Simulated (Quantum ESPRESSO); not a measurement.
# The (001) face of hcp Ti (6-atom slab): surface electronic structure, part 2 of 4

How far below the vacuum do the levels of the (001) face of hcp Ti (6-atom slab) lie, and where along the normal do they sit?

Quantum ESPRESSO 7.5; DFT, PBEsol, plane waves, ultrasoft GBRV pseudopotentials, scalar-relativistic.

So far. Step 2 (The crystal that the slab is cut from): The run ends at a pressure of -5.78 GPa.

## (3) Relaxing the atoms

System of this step: Ti. The cell holds 6 atoms: 6 Ti. Its edges and angles: a = 2.950 Å, b = 2.950 Å, c = 25.700 Å, α = 90.0°, β = 90.0°, γ = 120.0°. It derives from Ti. How the cell was made: stoichiometric; both faces alike. Regions: L1, 1 atom (1 Ti); L2, 1 atom (1 Ti); L3, 1 atom (1 Ti); mid, 1 atom (1 Ti); rest, 2 atoms (2 Ti). Vacuum lies along c.

The cut or typed positions aren't at rest, and spectra shift with geometry, so the relaxation comes first. 2 atoms are held to stand for the bulk.

Contents of relax.in:

```
&control
  calculation = 'relax'
  prefix = 'pes'
  outdir = './tmp'
  pseudo_dir = './pp'
  tprnfor = .true.
  nstep = 45
  forc_conv_thr = 0.00117
/
&system
  ibrav = 0
  nat = 6
  ntyp = 1
  ecutwfc = 40.0
  ecutrho = 200.0
  occupations = 'smearing'
  nbnd = 44
  smearing = 'fd'
  degauss = 0.00367
/
&electrons
  conv_thr = 3.6e-08
  mixing_beta = 0.3
  electron_maxstep = 120
  mixing_mode = 'local-TF'
/
&ions
/
ATOMIC_SPECIES
Ti 47.8670 ti_pbesol_v1.4.uspp.F.UPF
CELL_PARAMETERS angstrom
 2.950000000 0.000000000 0.000000000
 -1.475000000 2.554774941 0.000000000
 0.000000000 0.000000000 25.700000000
ATOMIC_POSITIONS crystal
Ti 0.333333333 0.666666667 0.727626459
Ti 0.666666667 0.333333333 0.636575875
Ti 0.333333333 0.666666667 0.545525292 0 0 0
Ti 0.666666667 0.333333333 0.454474708 0 0 0
Ti 0.333333333 0.666666667 0.363424125
Ti 0.666666667 0.333333333 0.272373541
K_POINTS automatic
12 12 1 0 0 0
```

Command:

```console
> OMP_NUM_THREADS=1 mpirun -n 4 pw.x -nk 4 -in relax.in > relax.out
```

Output:

```text
[banner, memory and clock lines left out]
Program PWSCF v.7.5 starts

          URL

     Message from routine setup:
     using ibrav=0 with symmetry is DISCOURAGED, use correct ibrav instead

     G-vector sticks info

     bravais-lattice index     =            0
     lattice parameter (alat)  =       5.5747  a.u.
     unit-cell volume          =    1307.0867 (a.u.)^3
     number of atoms/cell      =            6
     number of atomic types    =            1
     number of electrons       =        72.00
     number of Kohn-Sham states=           44
     kinetic-energy cutoff     =      40.0000  Ry
     charge density cutoff     =     200.0000  Ry
     scf convergence threshold =      3.6E-08
     mixing beta               =       0.3000
     number of iterations used =            8  local-TF  mixing
     energy convergence thresh.=      1.0E-04
     force convergence thresh. =      1.2E-03
     Exchange-correlation= SLA  PW   PSX  PSC
                           (   1   4  10   8   0   0   0)
     nstep                     =           45

     celldm(1)=   5.574692  celldm(2)=   0.000000  celldm(3)=   0.000000
     celldm(4)=   0.000000  celldm(5)=   0.000000  celldm(6)=   0.000000

     crystal axes: (cart. coord. in units of alat)
               a(1) = (   1.000000   0.000000   0.000000 )
               a(2) = (  -0.500000   0.866025   0.000000 )
               a(3) = (   0.000000   0.000000   8.711864 )

     reciprocal axes: (cart. coord. in units 2 pi/alat)
               b(1) = (  1.000000  0.577350 -0.000000 )
               b(2) = (  0.000000  1.154701  0.000000 )
               b(3) = (  0.000000 -0.000000  0.114786 )

     PseudoPot. # 1 for Ti read from file:
     ./pp/ti_pbesol_v1.4.uspp.F.UPF
     Pseudo is Ultrasoft + core correction, Zval = 12.0
     Generated by new atomic code, or converted to UPF format
     Using radial grid of  851 points,  6 beta functions with:
                l(1) =   0
                l(2) =   0
                l(3) =   1
                l(4) =   1
                l(5) =   2
                l(6) =   2
     Q(r) pseudized with  6 coefficients,  rinner =    1.000   1.000   1.000
                                                       1.000   1.000

     atomic species   valence    mass     pseudopotential
     Ti               12.00    47.86700     Ti( 1.00)

     12 Sym. Ops., with inversion, found

   Cartesian axes

     site n.     atom                  positions (alat units)
         1        Ti     tau(   1) = (  -0.0000000   0.5773503   6.3389830  )
         2        Ti     tau(   2) = (   0.5000000   0.2886751   5.5457627  )
         3        Ti     tau(   3) = (  -0.0000000   0.5773503   4.7525424  )
         4        Ti     tau(   4) = (   0.5000000   0.2886751   3.9593220  )
         5        Ti     tau(   5) = (  -0.0000000   0.5773503   3.1661017  )
         6        Ti     tau(   6) = (   0.5000000   0.2886751   2.3728814  )

     number of k points=    19  Fermi-Dirac smearing, width (Ry)=  0.0037
                       cart. coord. in units 2pi/alat
        k(    1) = (   0.0000000   0.0000000   0.0000000), wk =   0.0138889
        k(    2) = (   0.0000000   0.0962250   0.0000000), wk =   0.0833333
        k(    3) = (   0.0000000   0.1924501   0.0000000), wk =   0.0833333
        k(    4) = (   0.0000000   0.2886751   0.0000000), wk =   0.0833333
        k(    5) = (   0.0000000   0.3849002   0.0000000), wk =   0.0833333
        k(    6) = (   0.0000000   0.4811252   0.0000000), wk =   0.0833333
        k(    7) = (   0.0000000  -0.5773503   0.0000000), wk =   0.0416667
        k(    8) = (   0.0833333   0.1443376   0.0000000), wk =   0.0833333
        k(    9) = (   0.0833333   0.2405626   0.0000000), wk =   0.1666667
        k(   10) = (   0.0833333   0.3367877   0.0000000), wk =   0.1666667
        k(   11) = (   0.0833333   0.4330127   0.0000000), wk =   0.1666667
        k(   12) = (   0.0833333   0.5292377   0.0000000), wk =   0.1666667
        k(   13) = (   0.1666667   0.2886751   0.0000000), wk =   0.0833333
        k(   14) = (   0.1666667   0.3849002   0.0000000), wk =   0.1666667
        k(   15) = (   0.1666667   0.4811252   0.0000000), wk =   0.1666667
        k(   16) = (   0.1666667   0.5773503   0.0000000), wk =   0.0833333
        k(   17) = (   0.2500000   0.4330127   0.0000000), wk =   0.0833333
        k(   18) = (   0.2500000   0.5292377   0.0000000), wk =   0.1666667
        k(   19) = (   0.3333333   0.5773503   0.0000000), wk =   0.0277778

     Dense  grid:    62655 G-vectors     FFT dimensions: (  25,  25, 225)

     Smooth grid:    44787 G-vectors     FFT dimensions: (  24,  24, 200)

     Check: negative core charge=   -0.000005

     Initial potential from superposition of free atoms

     starting charge      65.9997, renormalised to      72.0000

     negative rho (up, down):  7.198E-03 0.000E+00
     Starting wfcs are   60 randomized atomic wfcs

     per-process dynamical memory:    63.7 Mb

     Self-consistent Calculation

     iteration #  1     ecut=    40.00 Ry     beta= 0.30
     Davidson diagonalization with overlap
     ethr =  1.00E-02,  avg # of iterations =  5.3

     negative rho (up, down):  8.696E-03 0.000E+00

     total energy              =    -715.35303097 Ry
     estimated scf accuracy    <       4.15110782 Ry

     iteration #  2     ecut=    40.00 Ry     beta= 0.30
     Davidson diagonalization with overlap
     ethr =  5.77E-03,  avg # of iterations =  1.4

     negative rho (up, down):  2.071E-02 0.000E+00

     total energy              =    -714.20018962 Ry
     estimated scf accuracy    <       2.26157392 Ry

     iteration #  3     ecut=    40.00 Ry     beta= 0.30
     Davidson diagonalization with overlap
     ethr =  3.14E-03,  avg # of iterations =  3.1

     negative rho (up, down):  1.706E-02 0.000E+00

     total energy              =    -714.69000729 Ry
     estimated scf accuracy    <       0.20538186 Ry

     iteration #  4     ecut=    40.00 Ry     beta= 0.30
     Davidson diagonalization with overlap
     ethr =  2.85E-04,  avg # of iterations =  3.4

     negative rho (up, down):  1.868E-02 0.000E+00

     total energy              =    -714.68714624 Ry
     estimated scf accuracy    <       0.19789480 Ry

     iteration #  5     ecut=    40.00 Ry     beta= 0.30
     Davidson diagonalization with overlap
     ethr =  2.75E-04,  avg # of iterations =  2.4

     negative rho (up, down):  1.616E-02 0.000E+00

     total energy              =    -714.70584099 Ry
     estimated scf accuracy    <       0.00456483 Ry

     iteration #  6     ecut=    40.00 Ry     beta= 0.30
[...]
number of bfgs steps    =   4

     energy             old  =    -714.7171313576 Ry
     energy             new  =    -714.7204243117 Ry

     CASE: energy            _new < energy            _old

     new trust radius        =       0.0678666115 bohr
     new conv_thr            =       0.0000000037 Ry

ATOMIC_POSITIONS (crystal)
Ti               0.3333333330        0.6666666670        0.7222607658
Ti               0.6666666670        0.3333333330        0.6399028358
Ti               0.3333333330        0.6666666670        0.5455252920    0   0   0
Ti               0.6666666670        0.3333333330        0.4544747080    0   0   0
Ti               0.3333333330        0.6666666670        0.3600971642
Ti               0.6666666670        0.3333333330        0.2777392342

     XML data file
     NEW-OLD atomic charge density approx. for the potential

     Check: negative core charge=   -0.000005

[...]
per-process dynamical memory:    82.3 Mb

     Self-consistent Calculation

[...]
c_bands:  2 eigenvalues not converged
     c_bands:  2 eigenvalues not converged
[...]
[... cut ...]
7.3445 -27.3418
[...]
the Fermi energy is     5.2143 ev

!    total energy              =    -714.72225029 Ry
[...]
smearing contrib. (-TS)   =      -0.00537725 Ry
     internal energy E=F+TS    =    -714.71687303 Ry

     The total energy is F=E-TS. E is the sum of the following terms:
     one-electron contribution =   -4521.71280243 Ry
     hartree contribution      =    2263.08973475 Ry
     xc contribution           =    -107.03157769 Ry
     ewald contribution        =    1650.93777233 Ry

     convergence has been achieved in  19 iterations

[...]
Forces acting on atoms (cartesian axes, Ry/au):

     atom    1 type  1   force =     0.00000000    0.00000000   -0.00545258
     atom    2 type  1   force =    -0.00000000   -0.00000000   -0.00292418
     atom    3 type  1   force =     0.00000000    0.00000000   -0.00638914
     atom    4 type  1   force =     0.00000000    0.00000000    0.00638914
     atom    5 type  1   force =     0.00000000    0.00000000    0.00292418
     atom    6 type  1   force =     0.00000000    0.00000000    0.00545258

     Total force =     0.008750     Total SCF correction =     0.000103
     Energy error            =      4.4E-04 Ry
     Gradient error          =      5.5E-03 Ry/Bohr

     number of scf cycles    =  10
     number of bfgs steps    =   9

     energy             old  =    -714.7218115982 Ry
     energy             new  =    -714.7222502888 Ry

     CASE: energy            _new < energy            _old

     new trust radius        =       0.0413904814 bohr
     new conv_thr            =       0.0000000016 Ry

ATOMIC_POSITIONS (crystal)
Ti               0.3333333330        0.6666666670        0.7207700642
Ti               0.6666666670        0.3333333330        0.6376215528
Ti               0.3333333330        0.6666666670        0.5455252920    0   0   0
Ti               0.6666666670        0.3333333330        0.4544747080    0   0   0
Ti               0.3333333330        0.6666666670        0.3623784472
Ti               0.6666666670        0.3333333330        0.2792299358

     XML data file
     NEW-OLD atomic charge density approx. for the potential

     Check: negative core charge=   -0.000005

[...]
per-process dynamical memory:    82.3 Mb

     Self-consistent Calculation

[...]
c_bands:  2 eigenvalues not converged
     c_bands:  3 eigenvalues not converged
     c_bands:  2 eigenvalues not converged
[...]
c_bands:  2 eigenvalues not converged
[...]
total energy              =    -714.72283555 Ry
     estimated scf accuracy    <       0.00010098 Ry

     iteration # 15     ecut=    40.00 Ry     beta= 0.30
     Davidson diagonalization with overlap
     ethr =  6.57E-08,  avg # of iterations =  2.0

     negative rho (up, down):  2.220E-03 0.000E+00

     total energy              =    -714.72283485 Ry
     estimated scf accuracy    <       0.00002012 Ry

     iteration # 16     ecut=    40.00 Ry     beta= 0.30
     Davidson diagonalization with overlap
     ethr =  2.79E-08,  avg # of iterations =  3.8

     negative rho (up, down):  2.228E-03 0.000E+00

     total energy              =    -714.72283683 Ry
     estimated scf accuracy    <       0.00000093 Ry

     iteration # 17     ecut=    40.00 Ry     beta= 0.30
     Davidson diagonalization with overlap
     ethr =  1.29E-09,  avg # of iterations =  4.6

     negative rho (up, down):  2.229E-03 0.000E+00

     total energy              =    -714.72283693 Ry
     estimated scf accuracy    <       0.00000109 Ry

     iteration # 18     ecut=    40.00 Ry     beta= 0.30
     Davidson diagonalization with overlap
     ethr =  1.29E-09,  avg # of iterations =  2.8

     negative rho (up, down):  2.235E-03 0.000E+00

     total energy              =    -714.72283700 Ry
     estimated scf accuracy    <       0.00000001 Ry

     iteration # 19     ecut=    40.00 Ry     beta= 0.30
     Davidson diagonalization with overlap
     ethr =  1.88E-11,  avg # of iterations =  6.7

     negative rho (up, down):  2.240E-03 0.000E+00

     total energy              =    -714.72283698 Ry
     estimated scf accuracy    <       0.00000026 Ry

     iteration # 20     ecut=    40.00 Ry     beta= 0.30
     Davidson diagonalization with overlap
     ethr =  1.88E-11,  avg # of iterations =  7.3

     negative rho (up, down):  2.241E-03 0.000E+00

     total energy              =    -714.72283703 Ry
     estimated scf accuracy    <       0.00000037 Ry

     iteration # 21     ecut=    40.00 Ry     beta= 0.30
     Davidson diagonalization with overlap
     ethr =  1.88E-11,  avg # of iterations =  4.4

     negative rho (up, down):  2.240E-03 0.000E+00

     total energy              =    -714.72283702 Ry
     estimated scf accuracy    <       0.00000014 Ry

     iteration # 22     ecut=    40.00 Ry     beta= 0.30
     Davidson diagonalization with overlap
     ethr =  1.88E-11,  avg # of iterations =  5.0

     negative rho (up, down):  2.240E-03 0.000E+00

     End of self-consistent calculation

          k = 0.0000 0.0000 0.0000 (  5641 PWs)   bands (ev):

[...]
k = 0.0000 0.0962 0.0000 (  5635 PWs)   bands (ev):

[...]
5.9753   5.9770   6.0329   6.1191

          k = 0.0000 0.1925 0.0000 (  5628 PWs)   bands (ev):

[...]
6.0943   6.1597   6.1692   6.2146

          k = 0.0000 0.2887 0.0000 (  5612 PWs)   bands (ev):

[...]
6.0780   6.1251   6.1712   6.1989

          k = 0.0000 0.3849 0.0000 (  5578 PWs)   bands (ev):

[...]
6.0331   6.0882   6.1025   6.2252

          k = 0.0000 0.4811 0.0000 (  5582 PWs)   bands (ev):

[...]
6.1389   6.2954   6.3702   6.5167

          k = 0.0000-0.5774 0.0000 (  5604 PWs)   bands (ev):

[...]
6.3241   6.4039   6.5038   6.5876

          k = 0.0833 0.1443 0.0000 (  5621 PWs)   bands (ev):

[...]
-27.4668 -27.4210 -27.3932 -27.3706 -27.3651 -27.3647 -27.3191 -27.3167
    -0.2087   0.2886   1.0519   1.9193   2.5906   2.9114   4.6654   4.7828
     5.0573   5.1501   5.3358   5.4463   5.5030   5.7587   5.8798   6.0177
     6.0986   6.1044   6.1427   6.1940

          k = 0.0833 0.2406 0.0000 (  5629 PWs)   bands (ev):

   -51.3979 -51.3976 -51.3469 -51.2961 -51.1727 -51.1713 -28.0142 -27.9986
   -27.9138 -27.7670 -27.7108 -27.6764 -27.6036 -27.5785 -27.5603 -27.5556
   -27.4994 -27.4524 -27.4473 -27.4216 -27.3819 -27.3804 -27.3418 -27.3388
     0.4776   0.9388   1.6470   2.4575   3.1046   3.3705   4.2915   4.5218
     4.6771   4.7403   5.0028   5.1304   5.1540   5.5382   5.7738   5.9201
     6.1167   6.1387   6.2588   6.3291

          k = 0.0833 0.3368 0.0000 (  5584 PWs)   band
```

Run time: 10 min. Hardware: 4 MPI ranks of Intel Xeon Platinum 8488C (Sapphire Rapids), shared host.

Relaxation path:

```tsv
step	energy less that of the first step (eV)	largest force (eV/Å)
1	0.0000	0.7960
2	-0.0389	0.7478
3	-0.0774	0.6827
4	-0.1251	0.5590
5	-0.1699	0.3107
6	-0.1799	0.2363
7	-0.1821	0.1840
8	-0.1847	0.1505
9	-0.1887	0.1449
10	-0.1947	0.1643
11	-0.2027	0.1974
12	-0.2108	0.2515
13	-0.2146	0.3177
14	-0.2150	0.3175
15	-0.2153	0.3146
```

The atoms that moved most (Å):

```tsv
atom	dx	dy	dz	length
Ti1	0.000	0.000	-0.254	0.254
Ti6	0.000	0.000	0.254	0.254
Ti5	0.000	0.000	0.030	0.030
Ti2	0.000	0.000	-0.030	0.030
```

Numbers from this step:

| Item | Value |
| --- | --- |
| free energy | -9724.3122 eV |
| Fermi energy | 5.191 eV |

The relaxation ends 36 meV an atom lower, with a reported largest force of 0.31 eV/Å.

[end of part 2 of 4]

[Logs are printed without paths, hosts, clocks, repeated set-up lines and the standing remarks that a program may print on its own settings, such as how far it seeks lower states.]

[Hosts, paths, dates, database ids (printed as entryN), source tags and the programs' standing remarks are cut or masked in the printed files.]

[Maps of the electrostatic potential energy from the unnamed code leave out the sawtooth potential of an applied field or a dipole correction, so their vacuum need not be flat; work functions include it.]
